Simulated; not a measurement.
# ZnCu2SiTe4: unfolded bands

How much of the parent's band structure survives the superstructure in ZnCu2SiTe4?

Program: an electronic-structure code. Level of theory: DFT, r2SCAN, plane-wave PAW, default files, scalar-relativistic, in the first sound run; inputs show where later runs differ. Results are calculated unless marked as measured.

### Step 1. Set-up

The structure is tetragonal, space group I-42m (No. 121). Conventional cell: a = 5.977 Å, b = 5.977 Å, c = 11.893 Å, α = 90.00°, β = 90.00°, γ = 90.00°. Nearest to Te lie 2 Cu at 2.55 Å and 1 Si at 2.56 Å and 1 Zn at 2.67 Å. Nearest to Zn lie 4 Te at 2.67 Å. Nearest to Cu lie 4 Te at 2.55 Å. Nearest to Si lie 4 Te at 2.56 Å. Farther neighbours and most contacts between anions are not listed.

### Step 2. Effective bands

The supercell folds the bands of 4 small cells together. Projecting each state on the small cell's wave vectors undoes that and gives the initial-state part of what angle-resolved photoemission maps, without matrix elements.

input.yaml

```yaml
crystal:
  lattice:
    - [-2.98854391, 2.98854391, 5.94641642]
    - [2.98854391, -2.98854391, 5.94641642]
    - [2.98854391, 2.98854391, -5.94641642]
  atoms:
    - { symbol: Te, position: [0.12852548, 0.12852548, 0.51620027] }
    - { symbol: Te, position: [0.61232521, 0.61232521, 0.48379973] }
    - { symbol: Te, position: [0.87147452, 0.38767479, 0.0] }
    - { symbol: Te, position: [0.38767479, 0.87147452, 0.0] }
    - { symbol: Zn, position: [0.0, 0.0, 0.0] }
    - { symbol: Cu, position: [0.25, 0.75, 0.5] }
    - { symbol: Cu, position: [0.75, 0.25, 0.5] }
    - { symbol: Si, position: [0.5, 0.5, 0.0] }
kpoints:
  mp_grid: { grid: [6, 6, 6] }
  band_path:
    path:
      - [[0.0, 0.0, 0.0], [0.0, 0.0, 0.5], [0.25, 0.25, 0.25], [0.0, 0.5, 0.0], [0.0, 0.0, 0.0], [0.5, 0.5, -0.5], [0.313146, 0.686854, -0.313146]]
      - [[-0.313146, 0.313146, 0.313146], [0.0, 0.0, 0.0]]
      - [[0.0, 0.0, 0.5], [-0.126293, 0.126293, 0.5]]
      - [[0.5, 0.5, -0.126293], [0.5, 0.5, -0.5]]
    npoints: 5
scf:
  occupations: { method: fermi_dirac, width: 0.02 }
  n_extra_bands: 12
hamiltonian:
  xc: r2scan
  pseudopotentials: { kind: paw }
output:
  forces: true
  stress: true
  dos:
    projected: true
    de: 0.05
    e_range: [-30, 12]
    nscf_kmesh: { grid: [8, 8, 8] }
  fatbands: true
  eigenstates:
    kpoints:
      - [0.0, 0.0, 0.0]
      - [0.04173808, -0.04173808, 0.04173808]
      - [0.08347617, -0.08347617, 0.08347617]
      - [0.12521425, -0.12521425, 0.12521425]
      - [0.16695233, -0.16695233, 0.16695233]
      - [0.20869042, -0.20869042, 0.20869042]
      # [... 46 more points ...]
      - [0.41738033, -0.417381, -0.41566667]
      - [0.45911867, -0.459119, -0.45740483]
    e_range: [-12.0, 8.0]
    unfold: { supercell_matrix: [[-2, 1, 1], [0, 1, 1], [1, 0, -2]] }
```

Started as:

```
dft run input.yaml --threads 4 --pin off --max-ram 10240MiB --backend cpu --events-out ev --progress --plain --runs-dir out
```

Numbers of over 12 decimals in the logs are rounded to 6 here.

The log of the run:

```text
scf.n_extra_bands = 12 over 59 filled bands (N_el = 118.0): the run solves 71 bands
Engine: dft, x86_64-unknown-linux-gnu
Pseudopotentials: kind: paw
Pseudopotential: Te, paw, valence charge 16, recommended cutoff 500 eV (meta_gga), Te.paw
Pseudopotential: Zn, paw, valence charge 12, recommended cutoff 500 eV (meta_gga), Zn.paw
Pseudopotential: Cu, paw, valence charge 19, recommended cutoff 500 eV (meta_gga), Cu.paw
Pseudopotential: Si, paw, valence charge 4, recommended cutoff 500 eV (meta_gga), Si.paw
Functional definition: r2SCAN
  parameter k0 = 0.174
  parameter k1 = 0.065
  parameter a1 = 4.9479
  exchange = r2scan_x(k0 = k0, k1 = k1, a1 = a1)
  correlation = r2scan_c
Crystal: 8 atoms, lattice volume = 212.439 Å³
Basis set: ecut = 500 eV, 5413 PW (Γ), exchange–correlation on 216×216×216 points (64 copies of the dense FFT grid, shifted against one another)
Bands: 71, of which v1, the nominal top of the filled ones, is band 59 counted from 1 (58 counted from 0)
Symmetry: 8 space group operations
Space group: I-42m (ITA 121), of the structure as read, at distance tolerance 6.0e-5 Å
k-points: 30 of 216 (time reversal used)
Non-local potential: Te, projectors of the file, l = 0: 2, l = 1: 2, l = 2: 2, l = 3: 2
Non-local potential: Zn, projectors of the file, l = 0: 2, l = 1: 2, l = 2: 3, l = 3: 1
Non-local potential: Cu, projectors of the file, l = 0: 3, l = 1: 2, l = 2: 3, l = 3: 1
Non-local potential: Si, projectors of the file, l = 0: 2, l = 1: 2, l = 2: 2
PAW form: soft (Blöchl's): semilocal exchange-correlation on the pseudo side does not see the compensation charge
PAW frozen core: Te, regenerated for the run's functional (the file was generated under x = pbe(κ = 0.804, μ = 0.219515), c = pbe(β = 0.066725))
PAW frozen core: Zn, regenerated for the run's functional (the file was generated under x = pbe(κ = 0.804, μ = 0.219515), c = pbe(β = 0.066725))
PAW frozen core: Cu, regenerated for the run's functional (the file was generated under x = pbe(κ = 0.804, μ = 0.219515), c = pbe(β = 0.066725))
PAW frozen core: Si, regenerated for the run's functional (the file was generated under x = pbe(κ = 0.804, μ = 0.219515), c = pbe(β = 0.066725))
PAW one-centre angular grid: Te, 590 points (default); XC on 160 Gauss nodes
PAW one-centre angular grid: Zn, 590 points (default); XC on 261 of its mesh's 2673 points in the sphere
PAW one-centre angular grid: Cu, 590 points (default); XC on 160 Gauss nodes
PAW one-centre angular grid: Si, 302 points (default); XC on 160 Gauss nodes
Initial density: superposition of atomic densities (neutral atoms: chi_scale 0, normalization atom), corrected by the library's trained network
Initial wavefunctions: pseudopotential atomic-orbital guess
Functional: x = r2scan, c = r2scan; τ floored in thin density (d = 2e-4 eV/Å³)
SCF iter   1: F=—  HF=-45208.406462 eV  |F-HF|=—  |Δ(HF+E_count)|=         —  Δρ=1.97e-2  dr2=5.83e-1  dr2_τ=1.05e-2  ethr=1.77e-3  ⟨swp⟩=6.7  Hψ=8583  notcnv=0  defer=32
preconditioner: auto → Resta (q_TF=auto, 2.474 Å⁻¹)  ε∞=5.7  [insulator: Δε(μ)=0.632 eV  Ē_g=9.221 eV  σ=0.020 eV  W_gap=1.00  n_scr=60 (ndim 8)  ℏωp=20.1 eV  f_vac=0.089  D(μ)=0.00/eV (n_scr^D=0)  ε∞_Penn≈5.7]
SCF iter   2: F=—  HF=-45208.425710 eV  |F-HF|=—  |Δ(HF+E_count)|=   1.92e-2  Δρ=1.49e-2  dr2=2.77e-1  dr2_τ=3.17e-3  ethr=4.94e-4  ⟨swp⟩=2.8  Hψ=4465  notcnv=0  defer=197
SCF iter   3: F=—  HF=-45208.346667 eV  |F-HF|=—  |Δ(HF+E_count)|=   7.90e-2  Δρ=4.70e-3  dr2=3.82e-2  dr2_τ=1.90e-4  ethr=2.35e-4  ⟨swp⟩=2.0  Hψ=3867  notcnv=0  defer=197
SCF iter   4: F=—  HF=-45208.341557 eV  |F-HF|=—  |Δ(HF+E_count)|=   5.11e-3  Δρ=1.36e-3  dr2=2.26e-3  dr2_τ=4.40e-5  ethr=3.24e-5  ⟨swp⟩=2.2  Hψ=2914  notcnv=0  defer=197
SCF iter   5: F=—  HF=-45208.341116 eV  |F-HF|=—  |Δ(HF+E_count)|=   4.41e-4  Δρ=6.55e-4  dr2=7.03e-4  dr2_τ=5.78e-6  ethr=1.91e-6  ⟨swp⟩=2.0  Hψ=2859  notcnv=0  defer=197
SCF iter   6: F=—  HF=-45208.341343 eV  |F-HF|=—  |Δ(HF+E_count)|=   2.27e-4  Δρ=2.57e-4  dr2=1.20e-4  dr2_τ=1.31e-6  ethr=5.95e-7  ⟨swp⟩=2.0  Hψ=2684  notcnv=0  defer=197
SCF iter   7: F=—  HF=-45208.341354 eV  |F-HF|=—  |Δ(HF+E_count)|=   1.08e-5  Δρ=1.33e-4  dr2=3.15e-5  dr2_τ=1.14e-7  ethr=1.01e-7  ⟨swp⟩=2.2  Hψ=2306  notcnv=0  defer=197
SCF iter   8: F=—  HF=-45208.341338 eV  |F-HF|=—  |Δ(HF+E_count)|=   1.57e-5  Δρ=1.08e-5  dr2=4.87e-7  dr2_τ=9.41e-9  ethr=2.67e-8  ⟨swp⟩=2.0  Hψ=2549  notcnv=0  defer=197
SCF iter   9: F=-45208.341338 eV  HF=-45208.341338 eV  |F-HF|=8.59e-9  |Δ(HF+E_count)|=   1.38e-7  Δρ=5.56e-6  dr2=6.98e-8  dr2_τ=9.26e-10  ethr=8.47e-11  ⟨swp⟩=12.0  Hψ=11421  notcnv=0
SCF 1 converged in 9 iterations: F = -45208.341338 eV  dr2 = 6.98e-8
  greatest PAW one-centre occupation: 1.000 electrons in one spin orbital (limit 2), on the Cu atom at site 6 (counted from 0), in its partial waves of l = 0
NSCF: frozen V_eff on 49 k-points
NSCF: frozen V_eff on 59 k-points
[...]
SCF converged after 9 iterations
Free energy (F): -45208.341338 eV
Harris-Foulkes:  -45208.341338 eV  (|F-HF|=8.59e-9)
Internal energy: -45208.341338 eV  (E = F + TS)
E sigma→0 (E₀):  -45208.341338 eV
Entropy (-TS):   -0.000000 eV (-0.000 meV/atom)
Fermi energy:    8.645155 eV
--- Per-component energies (eV) ---
  E_band       = -2163.918274
  E_kinetic    = 1491.619482
  E_local      = -19610.983847  (includes V_loc(G=0)·N_el)
  E_nonlocal   = 207.934786
  E_hartree    = 9741.311308
  E_xc         = -800.338678
  E_vxc        = -794.455903  (∫ρ·V_xc dr)
  E_paw        = -24487.593854  (= ΣΔE_a)
  E_vpaw       = -2990.366568  (= ΣTr[D̂ρ^β])
  E_aug_tail   = 0.000081  (compensation charges beyond the density's cutoff)
  E_vtau       = 49.707842  (kinetic-family band-sum trace: ∫τ·v_τ [+ j·A + Jᵃ·Aᵃ] dr)
  E_ewald      = -11750.568771
  E_core_change = 0.278154  (= ΣΔE_core)
  E_smearing   = -0.000000  (= −TS)
  E_closure    = -0.000000  (closes the sum)
  Σ components = -45208.341338   (vs F -45208.341338, Δ=0.00e0)
--- Forces (eV/Å), atoms counted from 1 ---
  atom   1  Te     0.00490754     0.00490754     0.00380946
  atom   2  Te    -0.00490754    -0.00490754     0.00380946
  atom   3  Te     0.00490754    -0.00490754    -0.00380946
  atom   4  Te    -0.00490754     0.00490754    -0.00380946
  atom   5  Zn    -0.00000000     0.00000000     0.00000000
  atom   6  Cu    -0.00000000    -0.00000000     0.00000000
  atom   7  Cu    -0.00000000     0.00000000     0.00000000
  atom   8  Si    -0.00000000     0.00000000     0.00000000
  max |Σ_I F_I| component: 3.47e-17 eV/Å
--- Stress (GPa, compression-positive) ---
        0.045246      -0.000000       0.000000
       -0.000000       0.045246      -0.000000
        0.000000      -0.000000       0.063155
  P = ⅓ Tr σ = 0.0512 GPa (0.512 kbar)
--- Band table (eV; the first three rows and the last of 30) ---
  k-point 0: bands = [... 55 lower, 6.2905, 8.2916, 8.3972, 8.3972, 8.9755, 9.8020, 11.0077, 11.2892, ... 8 higher]
  k-point 1: bands = [... 55 lower, 6.7367, 7.3092, 7.7705, 8.3100, 9.5039, 10.5991, 11.1706, 11.2366, ... 8 higher]
  k-point 2: bands = [... 55 lower, 6.9257, 7.1485, 7.5044, 8.0496, 9.5584, 10.3812, 11.0189, 11.4874, ... 8 higher]
  k-point 29: bands = [... 55 lower, 6.5838, 6.7371, 7.3974, 7.3974, 9.4608, 10.0661, 10.1684, 10.1684, ... 8 higher]
```

The job ended after 70 s (4 threads of Intel Xeon Platinum 8488C (Sapphire Rapids), shared host; peak memory 1.7 GiB; 4.6 min of CPU time).

In the SCF lines HF is the Harris–Foulkes energy and dr2 the Hartree energy of the density residual, in eV; the loop may stop once dr2 is under the threshold and the program's other checks hold. Hψ counts applications of the Hamiltonian.

This step gave:

```
free energy                                    : -45208.3413 eV
Fermi energy                                   : 8.645 eV
symmetry operations                            : 8
pressure                                       : 0.05122 GPa
gap on the k-mesh                              : 0.4956 eV
zero of energy                                 : valence-band maximum
share of occupied states in no projected shell : 0.0117 of the occupied states in the window
gap on the path                                : 0.4956 eV
least direct gap on the path                   : 0.5783 eV
valence top on path                            : 0 eV
```

A(k,E), total over k along the path and E. Zero: valence-band maximum.

Values in eV⁻¹, 12 rows by 16 columns, each cell a mean:
```
0.31 0.56 0.19 0.11 0.20 0.38 0.70 0.71 0.31 0.29 0.56 0.50 0.57 0.64 0.53 0.11
0.88 0.58 0.23 0.07 0.38 0.47 0.77 0.94 0.87 1.01 0.80 0.63 0.63 0.71 0.74 0.14
0.87 0.67 0.71 0.69 0.57 0.30 0.24 0.49 0.88 0.76 0.42 0.42 0.44 0.33 0.36 0.74
0.52 0.32 0.39 0.52 0.27 0.26 0.27 0.29 0.49 0.50 0.37 0.34 0.26 0.13 0.13 0.41
1.34 0.71 0.17 0.13 0.15 0.30 0.43 0.68 1.30 1.23 0.89 0.74 0.52 0.23 0.12 0.12
0.70 1.21 1.55 1.47 1.39 1.12 1.21 1.17 0.72 0.78 0.95 0.97 1.07 1.16 1.27 1.43
1.21 1.20 1.01 1.00 0.91 1.06 1.04 1.21 1.22 1.21 1.14 1.19 1.25 1.05 0.95 0.99
0.17 0.37 0.72 0.78 0.88 0.71 0.62 0.35 0.17 0.19 0.44 0.23 0.28 0.83 1.00 0.82
0.09 0.09 0.11 0.13 0.17 0.35 0.25 0.12 0.09 0.09 0.14 0.40 0.39 0.23 0.14 0.13
0.81 0.82 0.87 0.93 0.93 0.89 0.85 0.83 0.81 0.81 0.83 0.89 0.91 0.92 0.94 0.94
0.05 0.05 0.05 0.06 0.06 0.05 0.05 0.05 0.05 0.05 0.04 0.05 0.05 0.05 0.06 0.06
0.01 0.01 0.01 0.01 0.01 0.01 0.01 0.01 0.01 0.01 0.01 0.01 0.01 0.01 0.07 0.01
```
Columns: k along the path (Å⁻¹) from 0 to 4.73 (not evenly spaced); rows upwards: E (eV) from -11.5 to 6.17.

The electronic bands at the labelled points (eV, zero at the valence-band maximum; v1 is the highest filled band, c1 the lowest empty one):

```
          point     v4     v3     v2     v1    c1    c2    c3    c4
              Γ  -2.11  -0.11   0.00   0.00  0.58  1.41  2.61  2.89
0.40 of the way  -1.50  -1.31  -0.82  -0.13  1.15  2.31  2.81  2.90
              X  -1.55  -0.63  -0.55  -0.41  0.50  1.69  2.23  3.25
0.40 of the way  -1.50  -0.70  -0.62  -0.41  0.65  1.63  2.43  3.24
              P  -1.19  -1.19  -0.61  -0.42  1.00  1.44  3.03  3.03
0.60 of the way  -1.22  -1.15  -1.02  -0.97  1.51  2.31  2.82  2.88
              N  -1.63  -1.41  -1.12  -0.95  1.85  2.46  2.78  3.52
0.40 of the way  -1.59  -1.42  -0.84  -0.46  1.61  2.21  2.59  2.72
              Γ  -2.11  -0.11   0.00   0.00  0.58  1.41  2.61  2.89
0.60 of the way  -1.86  -1.37  -0.67  -0.67  1.25  1.45  2.12  2.26
              M  -1.81  -1.66  -1.00  -1.00  1.06  1.67  1.77  1.77
0.40 of the way  -1.72  -1.61  -1.17  -0.89  1.14  1.92  1.96  2.08
              S  -1.66  -1.66  -1.16  -0.68  1.39  2.30  2.74  2.98
     jump to S0  -1.66  -1.66  -1.16  -0.68  1.39  2.30  2.74  2.98
0.60 of the way  -1.71  -0.96  -0.62  -0.48  1.53  2.14  2.52  2.95
              Γ  -2.11  -0.11   0.00   0.00  0.58  1.41  2.61  2.89
      jump to X  -1.55  -0.63  -0.55  -0.41  0.50  1.69  2.23  3.25
0.40 of the way  -1.52  -0.69  -0.62  -0.43  0.57  1.82  2.26  3.27
              R  -1.46  -0.96  -0.86  -0.54  0.89  2.27  2.34  3.33
      jump to G  -1.46  -0.96  -0.86  -0.54  0.89  2.27  2.34  3.33
0.40 of the way  -1.58  -1.42  -1.23  -0.78  1.36  2.03  2.37  2.70
              M  -1.81  -1.66  -1.00  -1.00  1.06  1.67  1.77  1.77
```

Of the projections kept (Te s, Te p, Zn s, Zn d, Cu s, Cu d, Si s, Si p, not projected), the largest for each band there; the rest of the weight can lie on other orbitals:

```
point         v4         v3         v2         v1         c1         c2                  c3                  c4
    Γ  Cu d 0.79  Te p 0.66  Te p 0.68  Te p 0.68  Te p 0.30  Si p 0.46           Cu s 0.35           Si p 0.49
    X  Te p 0.50  Te p 0.61  Te p 0.62  Te p 0.64  Te p 0.38  Si p 0.29           Si p 0.35           Si p 0.39
    P  Te p 0.49  Te p 0.49  Te p 0.61  Te p 0.64  Te p 0.54  Zn s 0.33           Si p 0.41           Si p 0.41
    N  Cu d 0.55  Cu d 0.49  Te p 0.47  Te p 0.54  Te p 0.59  Si p 0.46           Si p 0.42           Zn s 0.43
    Γ  Cu d 0.79  Te p 0.66  Te p 0.68  Te p 0.68  Te p 0.30  Si p 0.46           Cu s 0.35           Si p 0.49
    M  Cu d 0.75  Cu d 0.54  Te p 0.47  Te p 0.47  Te p 0.55  Si p 0.46  not projected 0.44  not projected 0.44
```

Peaks of A(k,E) at the labelled points: for each region the eleven nearest the zero at most, each over 6 % of that point's highest, and the highest may be left out; weight and spread sum the levels within three half widths or 0.3 eV, so near peaks share levels. Peaks of the spectral function, the first 40 of 66 rows:

```
point  weight on  E (eV)  A (1/eV)  weight near the peak  rms spread of levels (eV)
    Γ      total   -4.37     0.277                 0.077                          0
    Γ      total   -3.39     2.613                  1.36                      0.062
    Γ      total   -2.77     1.481                 1.436                      0.174
    Γ      total   -2.41     2.319                 1.471                      0.182
    Γ      total   -0.03      4.47                 2.275                       0.05
    Γ      total    0.57      1.43                 0.521                          0
    Γ      total    1.41     0.555                 0.196                          0
    Γ      total    2.89     2.696                 1.684                      0.192
    Γ      total    3.25     1.179                 1.486                      0.161
    Γ      total    3.85     1.389                 0.573                          0
    Γ      total    4.51     1.168                 0.496                          0
    X      total   -5.27     1.224                 0.603                      0.074
    X      total   -4.59     0.862                 0.835                      0.192
    X      total   -4.19     1.395                 0.835                      0.192
    X      total   -3.39     1.967                 0.956                      0.056
    X      total   -2.33     2.154                 2.129                      0.249
    X      total   -2.03     2.384                 2.292                      0.275
    X      total   -1.69     1.554                 1.416                      0.177
    X      total   -1.03     0.307                 0.072                          0
    X      total    1.07     0.814                 0.324                          0
    X      total    1.77     2.216                 1.093                       0.05
    X      total    2.73     1.096                 0.484                          0
    U      total   -3.39     1.238                 0.851                      0.212
    U      total   -2.79     0.922                 1.281                      0.228
    U      total   -2.37     2.471                 1.642                      0.215
    U      total   -2.09     1.793                 2.304                      0.285
    U      total   -1.89     1.758                 1.416                      0.198
    U      total   -1.69     1.642                 1.328                      0.183
    U      total    1.47     0.599                 0.231                          0
    U      total    1.97     0.963                 0.658                      0.206
    U      total    2.39     0.793                 0.742                      0.236
    U      total    2.97     0.406                 0.222                      0.195
    U      total    3.81     0.408                 0.185                      0.109
    K      total   -3.35     1.772                 1.471                      0.242
    K      total   -2.97     1.396                  1.18                      0.187
    K      total   -2.23     2.081                 1.081                      0.124
    K      total   -1.59     1.048                 0.548                      0.166
    K      total   -1.13     0.686                 0.292                      0.075
    K      total   -0.19      0.55                 0.228                          0
    K      total    1.19     0.874                 0.392                          0
```

Edge weights, by row:

```
state (among the solved points)  E (eV)   k1      k2      k3  weight
                    valence top       0    0       0       0   0.752
                    valence top       0    0     0.5     0.5   0.207
                    valence top       0  0.5    0.25    0.75   0.021
                    valence top       0  0.5    0.75    0.25   0.021
              conduction bottom   0.496    0  0.9996  0.4987   0.409
              conduction bottom   0.496    0  0.4996  0.9987   0.409
              conduction bottom   0.496  0.5  0.2496  0.2487   0.091
              conduction bottom   0.496  0.5  0.7496  0.7487   0.091
```

The DOS has structure finer than the step of the table below, so its rows give means over 1 eV, whole bins alone (the curve runs from -15.0 to 5.32 eV). Peaks (eV: height): total -8.2: 15.0, -7.7: 59.5, -3.4: 20.8, -2.4: 33.5; Cu 3d -3.4: 11.4, -2.4: 31.8; Te 5p -4.8: 5.29, -3.8: 5.08, -3.4: 9.00, -3.0: 6.36; Zn 3d -7.7: 57.3; Te 5s -13.0: 4.13, -11.9: 10.1, -8.2: 1.83.

* holds the states left over by the projection beside any projected weight of its own, shared among the starred shells. The DOS by E, zero at the valence-band maximum; means over each step; 7 of 12 lines; values in states/eV/cell:

```
E (eV)    total   Cu 3d    Te 5p    Zn 3d    Te 5s    Si 3p    Cu 4s
   -14   0.0193       0   4.0e-4        0   0.0113   3.9e-5  0.00309
   -13     2.00  0.0127   0.0897  0.00777     1.29  0.00942    0.132
   -12     5.98  0.0785   0.0438   0.0607     4.86    0.505    0.263
   -11        0       0        0        0        0        0        0
   -10        0       0        0        0        0        0        0
    -9  0.00678       0  0.00240   4.5e-4   4.9e-4        0   4.0e-4
    -8     10.5  0.0300    0.787     8.62    0.308   0.0263   0.0549
    -7     1.47  0.0109    0.136     1.08   0.0948  0.00337   0.0163
    -6     1.82  0.0473     1.09   0.0105   0.0259    0.186    0.109
    -5     4.56   0.296     2.82   0.0442    0.105    0.608    0.458
    -4     6.84    1.55     4.09   0.0412    0.116    0.674    0.202
    -3     9.09    4.60     4.05   0.0777   0.0476    0.110   0.0272
    -2     13.3    10.5     1.93   0.0222    0.187    0.253   0.0573
    -1     5.60    2.28     2.80   0.0172   0.0999    0.103   0.0383
     0    0.806   0.249    0.502  0.00341  0.00583  0.00929  0.00191
     1     1.62  0.0722    0.795  0.00292   0.0702   0.0843   0.0123
     2     3.32  0.0620    0.921  0.00235    0.191    0.910   0.0765
     3     4.06  0.0459     1.07  0.00207    0.212     1.24    0.272
     4     5.32  0.0310    0.908  0.00218    0.139    0.412    0.678
```

[end of part 1 of 3]

[Logs are printed without paths, hosts, clocks, repeated set-up lines and the standing remarks that a program may print on its own settings, such as how far it seeks lower states.]

[Hosts, paths, dates, database ids (printed as entryN), source tags and the programs' standing remarks are cut or masked in the printed files.]

[Maps of the electrostatic potential energy from the program leave out the sawtooth potential of an applied field or a dipole correction, so their vacuum need not be flat; work functions include it.]
